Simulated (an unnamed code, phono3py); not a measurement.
# TePb (Fm-3m): thermal conductivity with phono3py, part 4 of 5

Aim: with force constants in hand, see how mesh, solver, isotopes and boundaries change the conductivity of TePb.

What experiment has found for this phase:
- thermal conductivity 2.4 W/m/K near room temperature (given in “Ultralow thermal conductivity from transverse acoustic phonon suppression in distorted crystalline \alpha-MgAgSb”, 2020, arxiv:2001.07070)
- thermal conductivity 2.4 W/m/K near room temperature (given in “Ultralow thermal conductivity from transverse acoustic phonon suppression in distorted crystalline α-MgAgSb”, 2020, pmc:7029039)

phono3py 4.10.0; DFT LDA, scalar-relativistic, plane waves, PAW; phono3py on the unnamed code's force constants.

So far, κ at 300 K (W/m/K): step 2 (relaxation-time solution) 3.81; step 16 (solver LBTE) 4.53; step 17 (solver RTA with coherences (SMM19)) 3.88; step 18 (delta function Gaussian, sigma 0.01 THz) 3.91; step 19 (delta function Gaussian, sigma 1 THz) 3.01.

## 20. Two-phonon phase space, third order supercell 3×3×3, supercell 6×6×6

The two-phonon density of states counts the channels open to a mode, without matrix elements.

phono3py.yaml reads:

```yaml
phono3py:
  version: "4.10.0"
  frequency_unit_conversion_factor: 15.633302
  symmetry_tolerance: 1.00000e-05

physical_unit:
  atomic_mass: "AMU"
  length: "angstrom"

space_group:
  type: "Fm-3m"
  number: 225
  Hall_symbol: "-F 4 2 3"

primitive_matrix:
- [  1.000000000000000,  0.000000000000000,  0.000000000000000 ]
- [  0.000000000000000,  1.000000000000000,  0.000000000000000 ]
- [  0.000000000000000,  0.000000000000000,  1.000000000000000 ]

supercell_matrix:
- [   3,   0,   0 ]
- [   0,   3,   0 ]
- [   0,   0,   3 ]

# [primitive_cell block left out]
unit_cell:
  lattice:
  - [     0.000000000000000,     3.189892505300000,     3.189892505300000 ] # a
  - [     3.189892505300000,     0.000000000000000,     3.189892505300000 ] # b
  - [     3.189892505300000,     3.189892505300000,     0.000000000000000 ] # c
  points:
  - symbol: Te # 1
    coordinates: [  0.500000000000000,  0.500000000000000,  0.500000000000000 ]
    mass: 127.600000
    reduced_to: 1
  - symbol: Pb # 2
    coordinates: [  0.000000000000000,  0.000000000000000,  0.000000000000000 ]
    mass: 207.200000
    reduced_to: 2

# [supercell block left out]
phonon_supercell_matrix:
- [   6,   0,   0 ]
- [   0,   6,   0 ]
- [   0,   0,   6 ]

# [phonon_primitive_cell block left out]
# [phonon_supercell block left out]
nac:
  born_effective_charge:
  - # 1 (Te)
    - [ -6.074779961624651,  0.000000000000000,  0.000000000000000 ]
    - [  0.000000000000000, -6.074779961624651,  0.000000000000000 ]
    - [  0.000000000000000,  0.000000000000000, -6.074779961624651 ]
  - # 2 (Pb)
    - [  6.074779961624651,  0.000000000000000,  0.000000000000000 ]
    - [  0.000000000000000,  6.074779961624651,  0.000000000000000 ]
    - [  0.000000000000000,  0.000000000000000,  6.074779961624651 ]
  dielectric_constant:
    - [ 33.078128008364942,  0.000000000000000,  0.000000000000000 ]
    - [  0.000000000000000, 33.078128008364935,  0.000000000000000 ]
    - [  0.000000000000000,  0.000000000000000, 33.078128008364949 ]
  unit_conversion_factor: 14.399645
```

Launch:

```sh
$ phono3py phono3py.yaml --mesh 19 19 19 --jdos --gp 0 --num-freq-points 80
```

Output:

```text
[banner, memory and clock lines left out]
Rust backend (phonors) using rayon (16 threads).
Running in phono3py.load mode.
Spglib version 2.8.0
----------------------------- General settings -----------------------------
Run mode: jdos
HDF5 data compression filter: gzip
Crystal structure was read from "phono3py.yaml".
Supercell (dim): [3 3 3]
Phonon supercell (dim-fc2): [6 6 6]
Primitive matrix:
  [1. 0. 0.]
  [0. 1. 0.]
  [0. 0. 1.]
Spacegroup: Fm-3m (225)
Use -v option to watch primitive cell, unit cell, and supercell structures.
NAC parameters were read from "phono3py.yaml".
fc3 was read from "fc3.hdf5".
fc2 was read from "fc2.hdf5".
----------------------------- Force constants ------------------------------
Max drift of fc3: -0.00000000 (yyz) -0.00000000 (yyz) -0.00000000 (yzy)
Max drift of fc2: -0.00000000 (zz) -0.00000000 (zz)
--------------------------- Calculation settings ---------------------------
Non-analytical term correction (NAC): True
NAC unit conversion factor:  14.39964
BZ integration: Tetrahedron-method
Cutoff frequency: 0.01
Number of frequency sampling points: 80
Mesh sampling: [ 19 19 19 ]
Generating grid system ... [ 19 19 19 ]
  PRB 50, 13035(R) (1994), PRB 55, 10355 (1997)
  G-cutoff distance: 1.03, Number of G-points: 307, Lambda: 0.62
--------------------------------- Joint DOS ---------------------------------
Running harmonic phonon calculations...
======================= Grid point 0 (1/1) =======================
q-point: ( 0.00  0.00  0.00)
Number of triplets: 220
Frequency
   0.000
   0.000
   0.000
   1.015
   1.015
   1.015
Tetrahedron method is used.
Calculations at 80 frequency points are divided into 8 batches.
1/8: [ 1  2  3  4  5  6  7  8  9 10]
2/8: [11 12 13 14 15 16 17 18 19 20]
3/8: [21 22 23 24 25 26 27 28 29 30]
4/8: [31 32 33 34 35 36 37 38 39 40]
5/8: [41 42 43 44 45 46 47 48 49 50]
6/8: [51 52 53 54 55 56 57 58 59 60]
7/8: [61 62 63 64 65 66 67 68 69 70]
8/8: [71 72 73 74 75 76 77 78 79 80]
JDOS is written into "jdos-m191919-g0.dat".
```

The job ended after 2.9 s (16 threads of Arm Neoverse V2, shared host; peak memory 0.22 GiB).

Table of joint density of states at Gamma by frequency; read off at these points:

```tsv
frequency (THz)	absorption class (1/THz)	decay class (1/THz)
0.00	0	0
0.19	16.8	0.00190
0.37	16.7	0.00758
0.56	18.3	0.0262
0.65	20.9	0.0471
0.84	14.1	0.119
1.03	12.6	0.206
1.21	11.7	0.306
1.40	14.0	0.473
1.49	30.1	0.746
1.59	13.5	1.25
1.77	8.87	1.79
1.96	7.88	2.58
2.15	2.93	3.57
2.43	1.09	3.77
2.61	0.764	4.34
2.80	0.561	5.19
2.99	0.409	5.71
3.17	0	6.92
3.36	0	8.07
3.55	0	9.61
3.83	0	10.6
4.01	0	12.1
4.20	0	12.8
4.39	0	10.9
4.57	0	11.9
4.76	0	10.8
4.95	0	9.10
5.23	0	8.89
5.41	0	8.12
5.60	0	8.45
5.79	0	6.98
5.97	0	6.64
6.16	0	4.88
6.35	0	3.51
6.53	0	1.10
6.81	0	0.381
7.00	0	0.362
7.18	0	0.151
7.37	0	0
```

The most distinct maxima of the joint density of states at Gamma (absorption class) lie at 0.65 and 1.49 THz, the highest at 1.49 THz.

## 21. Without the dipole term, third order supercell 3×3×3, supercell 6×6×6

Dropping the dipole term tests how much its part of the interpolation matters for κ.

phono3py.yaml is that of step 20.

Launch:

```sh
$ phono3py phono3py.yaml --mesh 17 17 17 --br --isotope --nonac --ts 100 300 600
```

Output:

```text
Rust backend (phonors) using rayon (16 threads).
Running in phono3py.load mode.
Spglib version 2.8.0
----------------------------- General settings -----------------------------
Run mode: conductivity-RTA
HDF5 data compression filter: gzip
Crystal structure was read from "phono3py.yaml".
Supercell (dim): [3 3 3]
Phonon supercell (dim-fc2): [6 6 6]
Primitive matrix:
  [1. 0. 0.]
  [0. 1. 0.]
  [0. 0. 1.]
Spacegroup: Fm-3m (225)
Use -v option to watch primitive cell, unit cell, and supercell structures.
fc3 was read from "fc3.hdf5".
fc2 was read from "fc2.hdf5".
----------------------------- Force constants ------------------------------
Max drift of fc3: -0.00000000 (yyz) -0.00000000 (yyz) -0.00000000 (yzy)
Max drift of fc2: -0.00000000 (zz) -0.00000000 (zz)
--------------------------- Calculation settings ---------------------------
BZ integration: Tetrahedron-method
Temperature:  100.0  300.0  600.0
Cutoff frequency: 0.01
Mesh sampling: [ 17 17 17 ]
Generating grid system ... [ 17 17 17 ]
fc3-r2q-transformation over three atoms: True
--------------------------- Phonon calculations ----------------------------
Running harmonic phonon calculations...
-------------------- Lattice thermal conductivity (RTA) --------------------
Running heat capacity calculations...
Running velocity calculations...
Running isotope scattering calculations with tetrahedron method...
======================= Grid point 0 (1/165) =======================
q-point: ( 0.00  0.00  0.00)
Boundary mean free path (millimeter): 1000.000
Mass variance parameters: 2.84e-04 1.94e-05
Number of triplets: 165
Frequency     group velocity (x, y, z)     |gv|
  -0.000   (   0.000    0.000    0.000)    0.000
  -0.000   (   0.000    0.000    0.000)    0.000
  -0.000   (   0.000    0.000    0.000)    0.000
   1.015   (   0.000    0.000    0.000)    0.000
   1.015   (   0.000    0.000    0.000)    0.000
   1.015   (   0.000    0.000    0.000)    0.000
======================= Grid point 1 (2/165) =======================
q-point: ( 0.06  0.00  0.00)
Boundary mean free path (millimeter): 1000.000
Mass variance parameters: 2.84e-04 1.94e-05
Number of triplets: 489
Frequency     group velocity (x, y, z)     |gv|
   0.352   ( -11.531   11.531   11.531)   19.972
   0.352   ( -11.531   11.531   11.531)   19.972
   0.461   ( -16.180   16.180   16.180)   28.024
   1.426   ( -23.973   23.973   23.973)   41.522
   1.426   ( -23.973   23.973   23.973)   41.522
   1.836   ( -42.876   42.876   42.876)   74.264
[162 grid points left out]
======================= Grid point 1322 (165/165) =======================
q-point: ( 0.71  0.47  0.24)
Boundary mean free path (millimeter): 1000.000
Mass variance parameters: 2.84e-04 1.94e-05
Number of triplets: 1305
Frequency     group velocity (x, y, z)     |gv|
   0.963   (   0.000    3.890   -0.475)    3.919
   1.033   (   0.000   -3.245   -8.054)    8.683
   2.024   (   0.000    3.947   -0.467)    3.975
   2.466   (   0.000    2.857    1.830)    3.393
   2.536   (  -0.000   -2.058   -7.668)    7.940
   3.041   (   0.000    0.997    0.165)    1.010
=================== End of collection of collisions ===================
----------- Thermal conductivity (W/m-k) with tetrahedron method -----------
#  T(K)        xx         yy         zz         yz         xz         xy
  100.0      11.826     11.826     11.826     -0.000      0.000      0.000
  300.0       3.959      3.959      3.959     -0.000      0.000      0.000
  600.0       1.986      1.986      1.986     -0.000      0.000      0.000

Thermal conductivity related properties were written into
"kappa-m171717.hdf5".
Summary of calculation was written in "phono3py.yaml".
```

Run time: 9.9 s. Hardware: 16 threads; peak memory 0.22 GiB.

This step gave:

| Quantity | Value |
| --- | --- |
| κ at 300 K | 3.959 W/m/K |
| κ xx, yy, zz at 300 K | 3.959, 3.959, 3.959 W/m/K |

W/m/K. Kappa, by row:

```tsv
T (K)	xx	yy	zz	yz	xz	xy
100	11.83	11.83	11.83	0	0	0
300	3.959	3.959	3.959	0	0	0
600	1.986	1.986	1.986	0	0	0
```

κ at 300 K goes from 3.81 to 3.96 W/(m K). Only the interpolation between the solved wavevectors changes, and the fewer these are, the more it matters.

## 22. A changed mass, third order supercell 3×3×3, supercell 6×6×6

Changing one mass at fixed force constants separates the effect of mass from that of bonding.

phono3py.yaml is that of step 21.

Launch:

```sh
$ phono3py phono3py.yaml --mesh 17 17 17 --br --mass 63.800 207.200 --ts 100 300 600
```

Output:

```text
[banner, memory and clock lines left out]
Rust backend (phonors) using rayon (16 threads).
Running in phono3py.load mode.
Spglib version 2.8.0
----------------------------- General settings -----------------------------
Run mode: conductivity-RTA
HDF5 data compression filter: gzip
Crystal structure was read from "phono3py.yaml".
Supercell (dim): [3 3 3]
Phonon supercell (dim-fc2): [6 6 6]
Primitive matrix:
  [1. 0. 0.]
  [0. 1. 0.]
  [0. 0. 1.]
Spacegroup: Fm-3m (225)
Use -v option to watch primitive cell, unit cell, and supercell structures.
NAC parameters were read from "phono3py.yaml".
fc3 was read from "fc3.hdf5".
fc2 was read from "fc2.hdf5".
----------------------------- Force constants ------------------------------
Max drift of fc3: -0.00000000 (yyz) -0.00000000 (yyz) -0.00000000 (yzy)
Max drift of fc2: -0.00000000 (zz) -0.00000000 (zz)
--------------------------- Calculation settings ---------------------------
Non-analytical term correction (NAC): True
NAC unit conversion factor:  14.39964
BZ integration: Tetrahedron-method
Temperature:  100.0  300.0  600.0
Cutoff frequency: 0.01
Mesh sampling: [ 17 17 17 ]
Generating grid system ... [ 17 17 17 ]
fc3-r2q-transformation over three atoms: True
--------------------------- Phonon calculations ----------------------------
  PRB 50, 13035(R) (1994), PRB 55, 10355 (1997)
  G-cutoff distance: 1.03, Number of G-points: 307, Lambda: 0.62
Running harmonic phonon calculations...
-------------------- Lattice thermal conductivity (RTA) --------------------
Running heat capacity calculations...
Running velocity calculations...
======================= Grid point 0 (1/165) =======================
q-point: ( 0.00  0.00  0.00)
Boundary mean free path (millimeter): 1000.000
Number of triplets: 165
Frequency     group velocity (x, y, z)     |gv|
   0.000   (   0.000    0.000    0.000)    0.000
   0.000   (   0.000    0.000    0.000)    0.000
   0.000   (   0.000    0.000    0.000)    0.000
   1.292   (   0.000    0.000    0.000)    0.000
   1.292   (   0.000    0.000    0.000)    0.000
   1.292   (   0.000    0.000    0.000)    0.000
======================= Grid point 1 (2/165) =======================
q-point: ( 0.06  0.00  0.00)
Boundary mean free path (millimeter): 1000.000
Number of triplets: 489
Frequency     group velocity (x, y, z)     |gv|
   0.376   ( -11.995   11.995   11.995)   20.777
   0.376   ( -11.995   11.995   11.995)   20.777
   0.513   ( -17.924   17.924   17.924)   31.046
   1.854   ( -32.786   32.786   32.786)   56.787
   1.854   ( -32.786   32.786   32.786)   56.787
   4.221   (  -4.750    4.750    4.750)    8.228
[162 grid points left out]
======================= Grid point 1322 (165/165) =======================
q-point: ( 0.71  0.47  0.24)
Boundary mean free path (millimeter): 1000.000
Number of triplets: 1305
Frequency     group velocity (x, y, z)     |gv|
   1.044   (  -0.000    3.753   -0.487)    3.785
   1.100   (   0.000   -2.040   -6.715)    7.018
   2.025   (  -0.000    3.194   -1.769)    3.651
   3.333   (  -0.000    4.196    2.307)    4.788
   3.420   (   0.000   -3.197   -8.548)    9.126
   4.287   (   0.000    2.850   -0.217)    2.858
=================== End of collection of collisions ===================
----------- Thermal conductivity (W/m-k) with tetrahedron method -----------
#  T(K)        xx         yy         zz         yz         xz         xy
  100.0      13.496     13.496     13.496     -0.000      0.000      0.000
  300.0       4.248      4.248      4.248     -0.000      0.000      0.000
  600.0       2.114      2.114      2.114     -0.000      0.000      0.000

Thermal conductivity related properties were written into
"kappa-m171717.hdf5".
Summary of calculation was written in "phono3py.yaml".
```

Wall time 8.9 s (16 threads); peak memory 0.22 GiB; 86 s of CPU time.

Numbers from this step:

```yaml
kappa_at_300_k: 4.248 W/m/K
kappa_xx_yy_zz_at_300_k: 4.248, 4.248, 4.248 W/m/K
```

W/m/K. Kappa, by row:

```tsv
T (K)	xx	yy	zz	yz	xz	xy
100	13.5	13.5	13.5	0	0	0
300	4.248	4.248	4.248	0	0	0
600	2.114	2.114	2.114	0	0	0
```

Without isotope scattering in either run, κ at 300 K goes from 3.84 to 4.25 W/(m K).

## 23. Mass disorder, third order supercell 3×3×3, supercell 6×6×6

A typed mass variance takes the place of the natural one on the sites of one element, as a model of more or less disorder.

phono3py.yaml is that of step 22.

Launch:

```sh
$ phono3py phono3py.yaml --mesh 17 17 17 --br --isotope --mv 0.1 1.944e-05 --ts 100 150 200 300 400 500 600 800
```

Output:

```text
[banner, memory and clock lines left out]
Rust backend (phonors) using rayon (16 threads).
Running in phono3py.load mode.
Spglib version 2.8.0
----------------------------- General settings -----------------------------
Run mode: conductivity-RTA
HDF5 data compression filter: gzip
Crystal structure was read from "phono3py.yaml".
Supercell (dim): [3 3 3]
Phonon supercell (dim-fc2): [6 6 6]
Primitive matrix:
  [1. 0. 0.]
  [0. 1. 0.]
  [0. 0. 1.]
Spacegroup: Fm-3m (225)
Use -v option to watch primitive cell, unit cell, and supercell structures.
NAC parameters were read from "phono3py.yaml".
fc3 was read from "fc3.hdf5".
fc2 was read from "fc2.hdf5".
----------------------------- Force constants ------------------------------
Max drift of fc3: -0.00000000 (yyz) -0.00000000 (yyz) -0.00000000 (yzy)
Max drift of fc2: -0.00000000 (zz) -0.00000000 (zz)
--------------------------- Calculation settings ---------------------------
Non-analytical term correction (NAC): True
NAC unit conversion factor:  14.39964
BZ integration: Tetrahedron-method
Temperature:  100.0  150.0  200.0  300.0  400.0 ... 800.0
Cutoff frequency: 0.01
Mesh sampling: [ 17 17 17 ]
Generating grid system ... [ 17 17 17 ]
fc3-r2q-transformation over three atoms: True
--------------------------- Phonon calculations ----------------------------
  PRB 50, 13035(R) (1994), PRB 55, 10355 (1997)
  G-cutoff distance: 1.03, Number of G-points: 307, Lambda: 0.62
Running harmonic phonon calculations...
-------------------- Lattice thermal conductivity (RTA) --------------------
Running heat capacity calculations...
Running velocity calculations...
Running isotope scattering calculations with tetrahedron method...
======================= Grid point 0 (1/165) =======================
q-point: ( 0.00  0.00  0.00)
Boundary mean free path (millimeter): 1000.000
Mass variance parameters: 1.00e-01 1.94e-05
Number of triplets: 165
Frequency     group velocity (x, y, z)     |gv|
   0.000   (   0.000    0.000    0.000)    0.000
   0.000   (   0.000    0.000    0.000)    0.000
   0.000   (   0.000    0.000    0.000)    0.000
   1.015   (   0.000    0.000    0.000)    0.000
   1.015   (   0.000    0.000    0.000)    0.000
   1.015   (   0.000    0.000    0.000)    0.000
======================= Grid point 1 (2/165) =======================
q-point: ( 0.06  0.00  0.00)
Boundary mean free path (millimeter): 1000.000
Mass variance parameters: 1.00e-01 1.94e-05
Number of triplets: 489
Frequency     group velocity (x, y, z)     |gv|
   0.348   ( -11.448   11.448   11.448)   19.828
   0.348   ( -11.448   11.448   11.448)   19.828
   0.463   ( -16.221   16.221   16.221)   28.095
   1.417   ( -23.640   23.640   23.640)   40.946
   1.417   ( -23.640   23.640   23.640)   40.946
   3.311   (  -3.279    3.279    3.279)    5.679
[162 grid points left out]
======================= Grid point 1322 (165/165) =======================
q-point: ( 0.71  0.47  0.24)
Boundary mean free path (millimeter): 1000.000
Mass variance parameters: 1.00e-01 1.94e-05
Number of triplets: 1305
Frequency     group velocity (x, y, z)     |gv|
   0.998   (  -0.000    3.731   -0.431)    3.756
   1.053   (   0.000   -2.088   -6.561)    6.886
   2.017   (  -0.000    3.990   -0.600)    4.035
   2.466   (  -0.000    2.748    1.622)    3.191
   2.534   (   0.000   -2.071   -7.471)    7.753
   3.034   (   0.000    0.835   -0.155)    0.849
=================== End of collection of collisions ===================
----------- Thermal conductivity (W/m-k) with tetrahedron method -----------
#  T(K)        xx         yy         zz         yz         xz         xy
  100.0       5.821      5.821      5.821     -0.000      0.000      0.000
  150.0       4.362      4.362      4.362     -0.000      0.000      0.000
  200.0       3.514      3.514      3.514     -0.000      0.000      0.000
  300.0       2.553      2.553      2.553     -0.000      0.000      0.000
  400.0       2.015      2.015      2.015     -0.000      0.000      0.000
  500.0       1.669      1.669      1.669     -0.000      0.000      0.000
  600.0       1.428      1.428      1.428     -0.000      0.000      0.000
  800.0       1.111      1.111      1.111     -0.000      0.000      0.000

Thermal conductivity related properties were written into
"kappa-m171717.hdf5".
Summary of calculation was written in "phono3py.yaml".
```

The job ended after 10 s (16 threads; peak memory 0.22 GiB; 95 s of CPU time).

Numbers from this step:

| Item | Value |
| --- | --- |
| κ at 300 K | 2.553 W/m/K |
| κ xx, yy, zz at 300 K | 2.553, 2.553, 2.553 W/m/K |

W/m/K. Kappa, by row:

```tsv
T (K)	xx	yy	zz	yz	xz	xy
100	5.821	5.821	5.821	0	0	0
150	4.362	4.362	4.362	0	0	0
200	3.514	3.514	3.514	0	0	0
300	2.553	2.553	2.553	0	0	0
400	2.015	2.015	2.015	0	0	0
500	1.669	1.669	1.669	0	0	0
600	1.428	1.428	1.428	0	0	0
800	1.111	1.111	1.111	0	0	0
```

κ at 300 K goes from 3.81 in the base run to 2.55 W/(m K).

(Continued in part 5 of 5.)

[Logs are printed without paths, hosts, clocks, repeated set-up lines and the standing remarks that a program may print on its own settings, such as how far it seeks lower states.]

[Hosts, paths, dates, database ids (printed as entryN), source tags and the programs' standing remarks are cut or masked in the printed files.]

[A step with changed settings may run another functional than the one named; its input shows which.]
